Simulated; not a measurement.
## YN: band edges against volume

How do the gap and the masses of YN follow its volume? The cell was relaxed beforehand at this level; its volume lies 1.2 % over that of the starting entry.

Program: an electronic-structure code. Level of theory: DFT r2SCAN, scalar-relativistic, plane waves, PAW; PAW set soft_1. Results are calculated unless marked as measured.

## 1. Set-up

Symmetry: Fm-3m, No. 225, cubic system. Conventional cell: a = 4.896 Å, b = 4.896 Å, c = 4.896 Å, α = 90.00°, β = 90.00°, γ = 90.00°. Nearest to Y lie 6 N at 2.45 Å. N has 6 Y at 2.45 Å nearest. Farther neighbours and most contacts between anions are not listed.

As a file:

```
Y N
1.0
     0.00000    2.44801    2.44801
     2.44801    0.00000    2.44801
     2.44801    2.44801    0.00000
Y N
1 1
Direct
  0.00000 0.00000 0.00000
  0.50000 0.50000 0.50000
```

## 2. Tight relaxation

The runs that follow take small differences, which need a base closer to rest than an ordinary relaxation gives.

input.yaml reads:

```yaml
crystal:
  lattice:
    - [0.0, 2.4480073342, 2.4480073342]
    - [2.4480073342, 0.0, 2.4480073342]
    - [2.4480073342, 2.4480073342, 0.0]
  atoms:
    - { symbol: "Y", position: [0.0, 0.0, 0.0] }
    - { symbol: "N", position: [0.5, 0.5, 0.5] }
kpoints:
  mp_grid: { grid: [10, 10, 10] }
hamiltonian:
  xc: r2scan
  pseudopotentials: { kind: paw, paw: { folder: soft_1 } }
scf:
  occupations: { method: fixed }
output:
  forces: true
  stress: true
  eigenvalues: true
basis:
  ecutwfc: 600.0
relax:
  adjacent_minimum: "off"
  f_tol: 0.001
  max_steps: 60
  cell: { stress_tol: 0.01 }
```

Run with:

```bash
> dft run input.yaml --threads 4 --pin off --max-ram 9216MiB --backend cpu --events-out ev --progress --plain --runs-dir out
```

Numbers of over 12 decimals in the logs are rounded to 6 here.

The log of the run:

```text
Engine: dft, x86_64-unknown-linux-gnu
Pseudopotentials: kind: paw
Pseudopotential: Y, paw, valence charge 11, recommended cutoff 500 eV (meta_gga), soft_1/Y.paw
Pseudopotential: N, paw, valence charge 5, recommended cutoff 500 eV (meta_gga), soft_1/N.paw
Functional definition: r2SCAN
  parameter k0 = 0.174
  parameter k1 = 0.065
  parameter a1 = 4.9479
  exchange = r2scan_x(k0 = k0, k1 = k1, a1 = a1)
[...]
--- Relaxed structure (3 steps of the walk, 2 accepted, 1 SCFs on fresh bases) ---
  F+E_penalty+E_count = -4248.49979798 eV   max|allowed force component| = 3.524e-29 eV/Å   (the final SCF, on the basis selected at the relaxed cell)
  cell:  # Å, volume = 29.3339 Å³
    - [0, 2.447823, 2.447823]
    - [2.447823, 0, 2.447823]
    - [2.447823, 2.447823, 0]
  atoms:
    - { symbol: Y, position: [0, 0, 0] }
    - { symbol: N, position: [0.500000, 0.500000, 0.500000] }
[key lines of the parts left out:]
SCF converged after 6 iterations
Free energy (F): -4248.499798 eV
Fermi energy:    11.832318 eV
P = ⅓ Tr σ = 0.0001 GPa (0.001 kbar)
```

Run time: 3.8 s. Hardware: 4 threads of Intel Xeon Platinum 8488C (Sapphire Rapids), shared host; peak memory 0.52 GiB.

Little changed from the start: no atom moved by 0.005 Å and no cell edge by 0.1 %.

Numbers from this step:

```
free energy                         : -4248.4998 eV
pressure                            : 7.07e-5 GPa
energy per atom                     : -2124.2499 eV
volume per atom                     : 14.67 Å³/atom
VBM k                               : 0, 0, 0
CBM k                               : 0, -0.5, -0.5
gap on the ground-state mesh        : 0.5787 eV
direct gap on the ground-state mesh : 0.9802 eV
```

## 3. Cell, V/V0 = 1

A self-consistent run at this geometry gives its density, potential and energy.

The unstrained member of the series.

input.yaml, the sections that differ from step 2:

```yaml
crystal:
  lattice:
    - [0.0, 2.4478226886, 2.4478226886]
    - [2.4478226886, 0.0, 2.4478226886]
    - [2.4478226886, 2.4478226886, 0.0]
  atoms:
    - { symbol: "Y", position: [0.0, 0.0, 0.0] }
    - { symbol: "N", position: [0.5, 0.5, 0.5] }
scf:
  occupations: { method: gaussian, width: 0.02 }
# kpoints, hamiltonian, output, basis: as in step 2
# relax: removed
```

The log of the run:

```text
[...]
Crystal: 2 atoms, lattice volume = 29.334 Å³
Basis set: ecut = 600 eV, 941 PW (Γ), exchange–correlation on 120×120×120 points (64 copies of the dense FFT grid, shifted against one another)
Bands: 12, of which v1, the nominal top of the filled ones, is band 8 counted from 1 (7 counted from 0)
Symmetry: 48 space group operations
[...]
k-points: 47 of 1000
[...]
--- Band table (eV; the first three rows and the last of 47) ---
  k-point 0: bands = [... 4 lower, -1.8252, 11.8322, 11.8322, 11.8322, 15.3845, 15.3845, 15.3845, 16.6522]
  k-point 1: bands = [... 4 lower, -1.6524, 11.2290, 11.4937, 11.4937, 15.4708, 15.6333, 15.6333, 17.2229]
  k-point 2: bands = [... 4 lower, -1.2130, 10.0339, 10.7976, 10.7976, 15.7183, 16.2977, 16.2977, 18.4559]
  k-point 46: bands = [... 4 lower, -1.0013, 9.8018, 10.2555, 10.4059, 15.2587, 17.3133, 19.5846, 20.1952]
[key lines of the parts left out:]
SCF converged after 8 iterations
Free energy (F): -4248.499798 eV
Fermi energy:    12.121577 eV
P = ⅓ Tr σ = -0.0002 GPa (-0.002 kbar)
```

Elapsed: 1.2 s, on 4 threads; peak memory 0.49 GiB; 3.7 s of CPU time.

The pressure is 0.00 GPa.

The run ends at a pressure of 0.00 GPa.

## 4. Band edges, V/V0 = 1

The curvature is taken from levels at small steps around each extremum, in 13 directions and at two step lengths.

input.yaml, the sections that differ from step 3:

```yaml
scf:
  occupations: { method: gaussian, width: 0.01 }
  n_extra_bands: 8
output:
  eigenvalues: true
  eigenstates:
    kpoints:
      - [0.0, -0.5, -0.5]
      - [0.0, -0.496883335, -0.496883335]
      - [0.003116665, -0.5, -0.496883335]
      - [0.003116665, -0.496883335, -0.5]
      - [0.002203815, -0.497796185, -0.495592371]
      - [-0.002203815, -0.497796185, -0.5]
      - [0.002203815, -0.495592371, -0.497796185]
      - [-0.002203815, -0.5, -0.497796185]
      [... 151 more points cut here ...]
checkpoint:
  read: start.run
  write: ck
  compress: false
  write_wavefunctions: false
  write_every: 100000
# crystal, kpoints, hamiltonian, basis: as in step 3
```

The log of the run:

```text
[...]
Crystal: 2 atoms, lattice volume = 29.334 Å³
Basis set: ecut = 600 eV, 941 PW (Γ), exchange–correlation on 120×120×120 points (64 copies of the dense FFT grid, shifted against one another)
Bands: 16, of which v1, the nominal top of the filled ones, is band 8 counted from 1 (7 counted from 0)
Symmetry: 48 space group operations
[...]
k-points: 47 of 1000
[...]
--- Band table (eV; the first three rows and the last of 47) ---
  k-point 0: bands = [... 4 lower, -1.8250, 11.8324, 11.8324, 11.8324, 15.3845, 15.3845, 15.3845, 16.6523, ... 4 higher]
  k-point 1: bands = [... 4 lower, -1.6521, 11.2293, 11.4939, 11.4939, 15.4707, 15.6333, 15.6333, 17.2230, ... 4 higher]
  k-point 2: bands = [... 4 lower, -1.2128, 10.0341, 10.7978, 10.7978, 15.7183, 16.2977, 16.2977, 18.4561, ... 4 higher]
  k-point 46: bands = [... 4 lower, -1.0011, 9.8020, 10.2557, 10.4060, 15.2588, 17.3134, 19.5846, 20.1952, ... 4 higher]
[key lines of the parts left out:]
SCF converged after 2 iterations
Free energy (F): -4248.499798 eV
Fermi energy:    12.121701 eV
```

The job ended after 1.7 s (4 threads; peak memory 0.45 GiB; 6 s of CPU time).

Principal masses from central differences at 0.008 and 0.03 1/Å; none where several bands meet, where no mass tensor could be fitted or where the gap at the point is too small for a parabola. Band extrema:

| band | point | k1 | k2 | k3 | valleys in the zone | degeneracy | E - E_VBM (eV) | direct gap there (eV) | m1 (m_e) | m2 (m_e) | m3 (m_e) | DOS mass of one valley (m_e) | conductivity mass (m_e) | non-parabolicity (1/eV) |
| --- | --- | --- | --- | --- | --- | --- | --- | --- | --- | --- | --- | --- | --- | --- |
| conduction | X | 0 | -0.5 | -0.5 | 3 | 1 | 0.5786 | 0.9801 | 0.147 | 0.147 | 1.26 | 0.301 | 0.208 | - |
| valence | Γ | 0 | 0 | 0 | 1 | 3 | 0 | 3.552 | - | - | - | - | - | - |
| valence | X | 0 | -0.5 | -0.5 | 3 | 2 | -0.4015 | 0.9801 | - | - | - | - | - | - |

The gap is 0.579 eV. Spin–orbit coupling, left out, would remix the top valence bands.

## 5. Cell, V/V0 = 0.98

The volume is imposed; shape and ions relax where symmetry leaves them free.

The cell differs from the one that the last finished run ended in (a 3.462 → 3.439 Å, b 3.462 → 3.439 Å, c 3.462 → 3.439 Å).

input.yaml, the sections that differ from step 4:

```yaml
crystal:
  lattice:
    - [0.0, 2.4313938534, 2.4313938534]
    - [2.4313938534, 0.0, 2.4313938534]
    - [2.4313938534, 2.4313938534, 0.0]
  atoms:
    - { symbol: "Y", position: [0.0, 0.0, 0.0] }
    - { symbol: "N", position: [0.5, 0.5, 0.5] }
scf:
  occupations: { method: gaussian, width: 0.02 }
output:
  forces: true
  stress: true
  eigenvalues: true
# kpoints, hamiltonian, basis: as in step 4
# checkpoint: removed
```

The log of the run:

```text
[...]
Crystal: 2 atoms, lattice volume = 28.747 Å³
Basis set: ecut = 600 eV, 941 PW (Γ), exchange–correlation on 120×120×120 points (64 copies of the dense FFT grid, shifted against one another)
Bands: 12, of which v1, the nominal top of the filled ones, is band 8 counted from 1 (7 counted from 0)
Symmetry: 48 space group operations
[...]
k-points: 47 of 1000
[...]
--- Band table (eV; the first three rows and the last of 47) ---
  k-point 0: bands = [... 4 lower, -1.5914, 12.1151, 12.1151, 12.1151, 15.6996, 15.6996, 15.6996, 17.1321]
  k-point 1: bands = [... 4 lower, -1.4079, 11.5083, 11.7671, 11.7671, 15.7897, 15.9543, 15.9543, 17.7010]
  k-point 2: bands = [... 4 lower, -0.9438, 10.2991, 11.0530, 11.0530, 16.0473, 16.6348, 16.6348, 18.9368]
  k-point 46: bands = [... 4 lower, -0.7478, 10.0494, 10.5611, 10.6971, 15.5727, 17.6740, 20.0579, 20.6468]
[key lines of the parts left out:]
SCF converged after 8 iterations
Free energy (F): -4248.493372 eV
Fermi energy:    12.387222 eV
P = ⅓ Tr σ = 3.5716 GPa (35.716 kbar)
```

The job ended after 0.98 s (4 threads; peak memory 0.48 GiB).

The pressure is 3.57 GPa.

The run ends at a pressure of 3.57 GPa.

## 6. Band edges, V/V0 = 0.98

input.yaml, the sections that differ from step 5:

```yaml
scf:
  occupations: { method: gaussian, width: 0.01 }
  n_extra_bands: 8
output:
  eigenvalues: true
  eigenstates:
    kpoints:
      - [0.0, 0.5, 0.5]
      - [0.0, 0.503095747, 0.503095747]
      - [0.003095747, 0.5, 0.503095747]
      - [0.003095747, 0.503095747, 0.5]
      - [0.002189024, 0.502189024, 0.504378047]
      - [-0.002189024, 0.502189024, 0.5]
      - [0.002189024, 0.504378047, 0.502189024]
      - [-0.002189024, 0.5, 0.502189024]
      [... 98 more points cut here ...]
checkpoint:
  read: start.run
  write: ck
  compress: false
  write_wavefunctions: false
  write_every: 100000
# crystal, kpoints, hamiltonian, basis: as in step 5
```

The log of the run:

```text
[...]
Crystal: 2 atoms, lattice volume = 28.747 Å³
Basis set: ecut = 600 eV, 941 PW (Γ), exchange–correlation on 120×120×120 points (64 copies of the dense FFT grid, shifted against one another)
Bands: 16, of which v1, the nominal top of the filled ones, is band 8 counted from 1 (7 counted from 0)
Symmetry: 48 space group operations
[...]
k-points: 47 of 1000
[...]
--- Band table (eV; the first three rows and the last of 47) ---
  k-point 0: bands = [... 4 lower, -1.5911, 12.1154, 12.1154, 12.1154, 15.6996, 15.6996, 15.6996, 17.1322, ... 4 higher]
  k-point 1: bands = [... 4 lower, -1.4076, 11.5086, 11.7673, 11.7673, 15.7897, 15.9543, 15.9543, 17.7011, ... 4 higher]
  k-point 2: bands = [... 4 lower, -0.9435, 10.2993, 11.0532, 11.0532, 16.0473, 16.6348, 16.6348, 18.9369, ... 4 higher]
  k-point 46: bands = [... 4 lower, -0.7475, 10.0496, 10.5613, 10.6973, 15.5728, 17.6740, 20.0579, 20.6467, ... 4 higher]
[key lines of the parts left out:]
SCF converged after 2 iterations
Free energy (F): -4248.493372 eV
Fermi energy:    12.387361 eV
```

It took 1.5 s on 4 threads; peak memory 0.45 GiB.

Principal masses from central differences at 0.008 and 0.03 1/Å; none where several bands meet, where no mass tensor could be fitted or where the gap at the point is too small for a parabola. Band extrema:

| band | point | k1 | k2 | k3 | valleys in the zone | degeneracy | E - E_VBM (eV) | direct gap there (eV) | m1 (m_e) | m2 (m_e) | m3 (m_e) | DOS mass of one valley (m_e) | conductivity mass (m_e) | non-parabolicity (1/eV) |
| --- | --- | --- | --- | --- | --- | --- | --- | --- | --- | --- | --- | --- | --- | --- |
| conduction | X | 0 | 0.5 | 0.5 | 3 | 1 | 0.5438 | 0.9276 | 0.14 | 0.14 | 1.25 | 0.291 | 0.199 | - |
| valence | Γ | 0 | 0 | 0 | 1 | 3 | 0 | 3.584 | - | - | - | - | - | - |

The gap is 0.544 eV, -35 meV against the first member of the series.

## 7. Cell, V/V0 = 1.02

The cell differs from the one that the last finished run ended in (a 3.439 → 3.485 Å, b 3.439 → 3.485 Å, c 3.439 → 3.485 Å).

input.yaml, the sections that differ from step 6:

```yaml
crystal:
  lattice:
    - [0.0, 2.4640339073, 2.4640339073]
    - [2.4640339073, 0.0, 2.4640339073]
    - [2.4640339073, 2.4640339073, 0.0]
  atoms:
    - { symbol: "Y", position: [0.0, 0.0, 0.0] }
    - { symbol: "N", position: [0.5, 0.5, 0.5] }
scf:
  occupations: { method: gaussian, width: 0.02 }
output:
  forces: true
  stress: true
  eigenvalues: true
# kpoints, hamiltonian, basis: as in step 6
# checkpoint: removed
```

The log of the run:

```text
[...]
Crystal: 2 atoms, lattice volume = 29.921 Å³
Basis set: ecut = 600 eV, 965 PW (Γ), exchange–correlation on 120×120×120 points (64 copies of the dense FFT grid, shifted against one another)
Bands: 12, of which v1, the nominal top of the filled ones, is band 8 counted from 1 (7 counted from 0)
Symmetry: 48 space group operations
[...]
k-points: 47 of 1000
[...]
--- Band table (eV; the first three rows and the last of 47) ---
  k-point 0: bands = [... 4 lower, -2.0488, 11.5598, 11.5598, 11.5598, 15.0796, 15.0796, 15.0796, 16.1910]
  k-point 1: bands = [... 4 lower, -1.8858, 10.9602, 11.2305, 11.2305, 15.1620, 15.3228, 15.3228, 16.7638]
  k-point 2: bands = [... 4 lower, -1.4694, 9.7788, 10.5516, 10.5516, 15.4000, 15.9717, 15.9717, 17.9939]
  k-point 46: bands = [... 4 lower, -1.2443, 9.5636, 9.9637, 10.1273, 14.9553, 16.9647, 19.1289, 19.7596]
[key lines of the parts left out:]
SCF converged after 8 iterations
Free energy (F): -4248.493803 eV
Fermi energy:    11.865273 eV
P = ⅓ Tr σ = -3.2205 GPa (-32.205 kbar)
```

Wall time 1.3 s (4 threads); peak memory 0.47 GiB; 4 s of CPU time.

The pressure is -3.22 GPa.

The run ends at a pressure of -3.22 GPa.

## 8. Band edges, V/V0 = 1.02

input.yaml, the sections that differ from step 7:

```yaml
scf:
  occupations: { method: gaussian, width: 0.01 }
  n_extra_bands: 8
output:
  eigenvalues: true
  eigenstates:
    kpoints:
      - [0.0, 0.5, 0.5]
      - [0.0, 0.503137305, 0.503137305]
      - [0.003137305, 0.5, 0.503137305]
      - [0.003137305, 0.503137305, 0.5]
      - [0.00221841, 0.50221841, 0.50443682]
      - [-0.00221841, 0.50221841, 0.5]
      - [0.00221841, 0.50443682, 0.50221841]
      - [-0.00221841, 0.5, 0.50221841]
      [... 98 more points cut here ...]
checkpoint:
  read: start.run
  write: ck
  compress: false
  write_wavefunctions: false
  write_every: 100000
# crystal, kpoints, hamiltonian, basis: as in step 7
```

The log of the run:

```text
[...]
Crystal: 2 atoms, lattice volume = 29.921 Å³
Basis set: ecut = 600 eV, 965 PW (Γ), exchange–correlation on 120×120×120 points (64 copies of the dense FFT grid, shifted against one another)
Bands: 16, of which v1, the nominal top of the filled ones, is band 8 counted from 1 (7 counted from 0)
Symmetry: 48 space group operations
[...]
k-points: 47 of 1000
[...]
--- Band table (eV; the first three rows and the last of 47) ---
  k-point 0: bands = [... 4 lower, -2.0486, 11.5601, 11.5601, 11.5601, 15.0796, 15.0796, 15.0796, 16.1911, ... 4 higher]
  k-point 1: bands = [... 4 lower, -1.8856, 10.9604, 11.2307, 11.2307, 15.1620, 15.3227, 15.3227, 16.7639, ... 4 higher]
  k-point 2: bands = [... 4 lower, -1.4691, 9.7790, 10.5518, 10.5518, 15.4000, 15.9717, 15.9717, 17.9940, ... 4 higher]
  k-point 46: bands = [... 4 lower, -1.2440, 9.5639, 9.9639, 10.1275, 14.9554, 16.9647, 19.1289, 19.7595, ... 4 higher]
[key lines of the parts left out:]
SCF converged after 2 iterations
Free energy (F): -4248.493803 eV
Fermi energy:    11.865401 eV
```

It took 1.3 s on 4 threads; peak memory 0.43 GiB; 4.4 s of CPU time.

Principal masses from central differences at 0.008 and 0.03 1/Å; none where several bands meet, where no mass tensor could be fitted or where the gap at the point is too small for a parabola. Band extrema:

| band | point | k1 | k2 | k3 | valleys in the zone | degeneracy | E - E_VBM (eV) | direct gap there (eV) | m1 (m_e) | m2 (m_e) | m3 (m_e) | DOS mass of one valley (m_e) | conductivity mass (m_e) | non-parabolicity (1/eV) |
| --- | --- | --- | --- | --- | --- | --- | --- | --- | --- | --- | --- | --- | --- | --- |
| conduction | X | 0 | 0.5 | 0.5 | 3 | 1 | 0.6106 | 1.028 | 0.153 | 0.153 | 1.27 | 0.31 | 0.217 | - |
| valence | Γ | 0 | 0 | 0 | 1 | 3 | 0 | 3.519 | - | - | - | - | - | - |

The gap is 0.611 eV, +32 meV against the first member of the series.

## 9. Cell, V/V0 = 0.96

The cell differs from the one that the last finished run ended in (a 3.485 → 3.415 Å, b 3.485 → 3.415 Å, c 3.485 → 3.415 Å).

input.yaml, the sections that differ from step 8:

```yaml
crystal:
  lattice:
    - [0.0, 2.4147399481, 2.4147399481]
    - [2.4147399481, 0.0, 2.4147399481]
    - [2.4147399481, 2.4147399481, 0.0]
  atoms:
    - { symbol: "Y", position: [0.0, 0.0, 0.0] }
    - { symbol: "N", position: [0.5, 0.5, 0.5] }
scf:
  occupations: { method: gaussian, width: 0.02 }
output:
  forces: true
  stress: true
  eigenvalues: true
# kpoints, hamiltonian, basis: as in step 8
# checkpoint: removed
```

The log of the run:

```text
[...]
Crystal: 2 atoms, lattice volume = 28.161 Å³
Basis set: ecut = 600 eV, 941 PW (Γ), exchange–correlation on 120×120×120 points (64 copies of the dense FFT grid, shifted against one another)
Bands: 12, of which v1, the nominal top of the filled ones, is band 8 counted from 1 (7 counted from 0)
Symmetry: 48 space group operations
[...]
k-points: 47 of 1000
[...]
--- Band table (eV; the first three rows and the last of 47) ---
  k-point 0: bands = [... 4 lower, -1.3465, 12.4095, 12.4095, 12.4095, 16.0256, 16.0256, 16.0256, 17.6316]
  k-point 1: bands = [... 4 lower, -1.1513, 11.7987, 12.0513, 12.0513, 16.1194, 16.2865, 16.2865, 18.1991]
  k-point 2: bands = [... 4 lower, -0.6607, 10.5751, 11.3182, 11.3182, 16.3875, 16.9837, 16.9837, 19.4376]
  k-point 46: bands = [... 4 lower, -0.4829, 10.3069, 10.8817, 11.0017, 15.8979, 18.0473, 20.5496, 21.1151]
[key lines of the parts left out:]
SCF converged after 8 iterations
Free energy (F): -4248.473162 eV
Fermi energy:    12.662799 eV
P = ⅓ Tr σ = 7.5339 GPa (75.339 kbar)
```

Elapsed: 1.4 s, on 4 threads; peak memory 0.48 GiB.

The pressure is 7.53 GPa.

The run ends at a pressure of 7.53 GPa.

[end of part 1 of 3]

[Launcher and loader lines and one remark on files are left out of these logs.]

[Logs are printed without paths, hosts, clocks, repeated set-up lines and the standing remarks that a program may print on its own settings, such as how far it seeks lower states.]

[Hosts, paths, dates, database ids (printed as entryN), source tags and the programs' standing remarks are cut or masked in the printed files.]
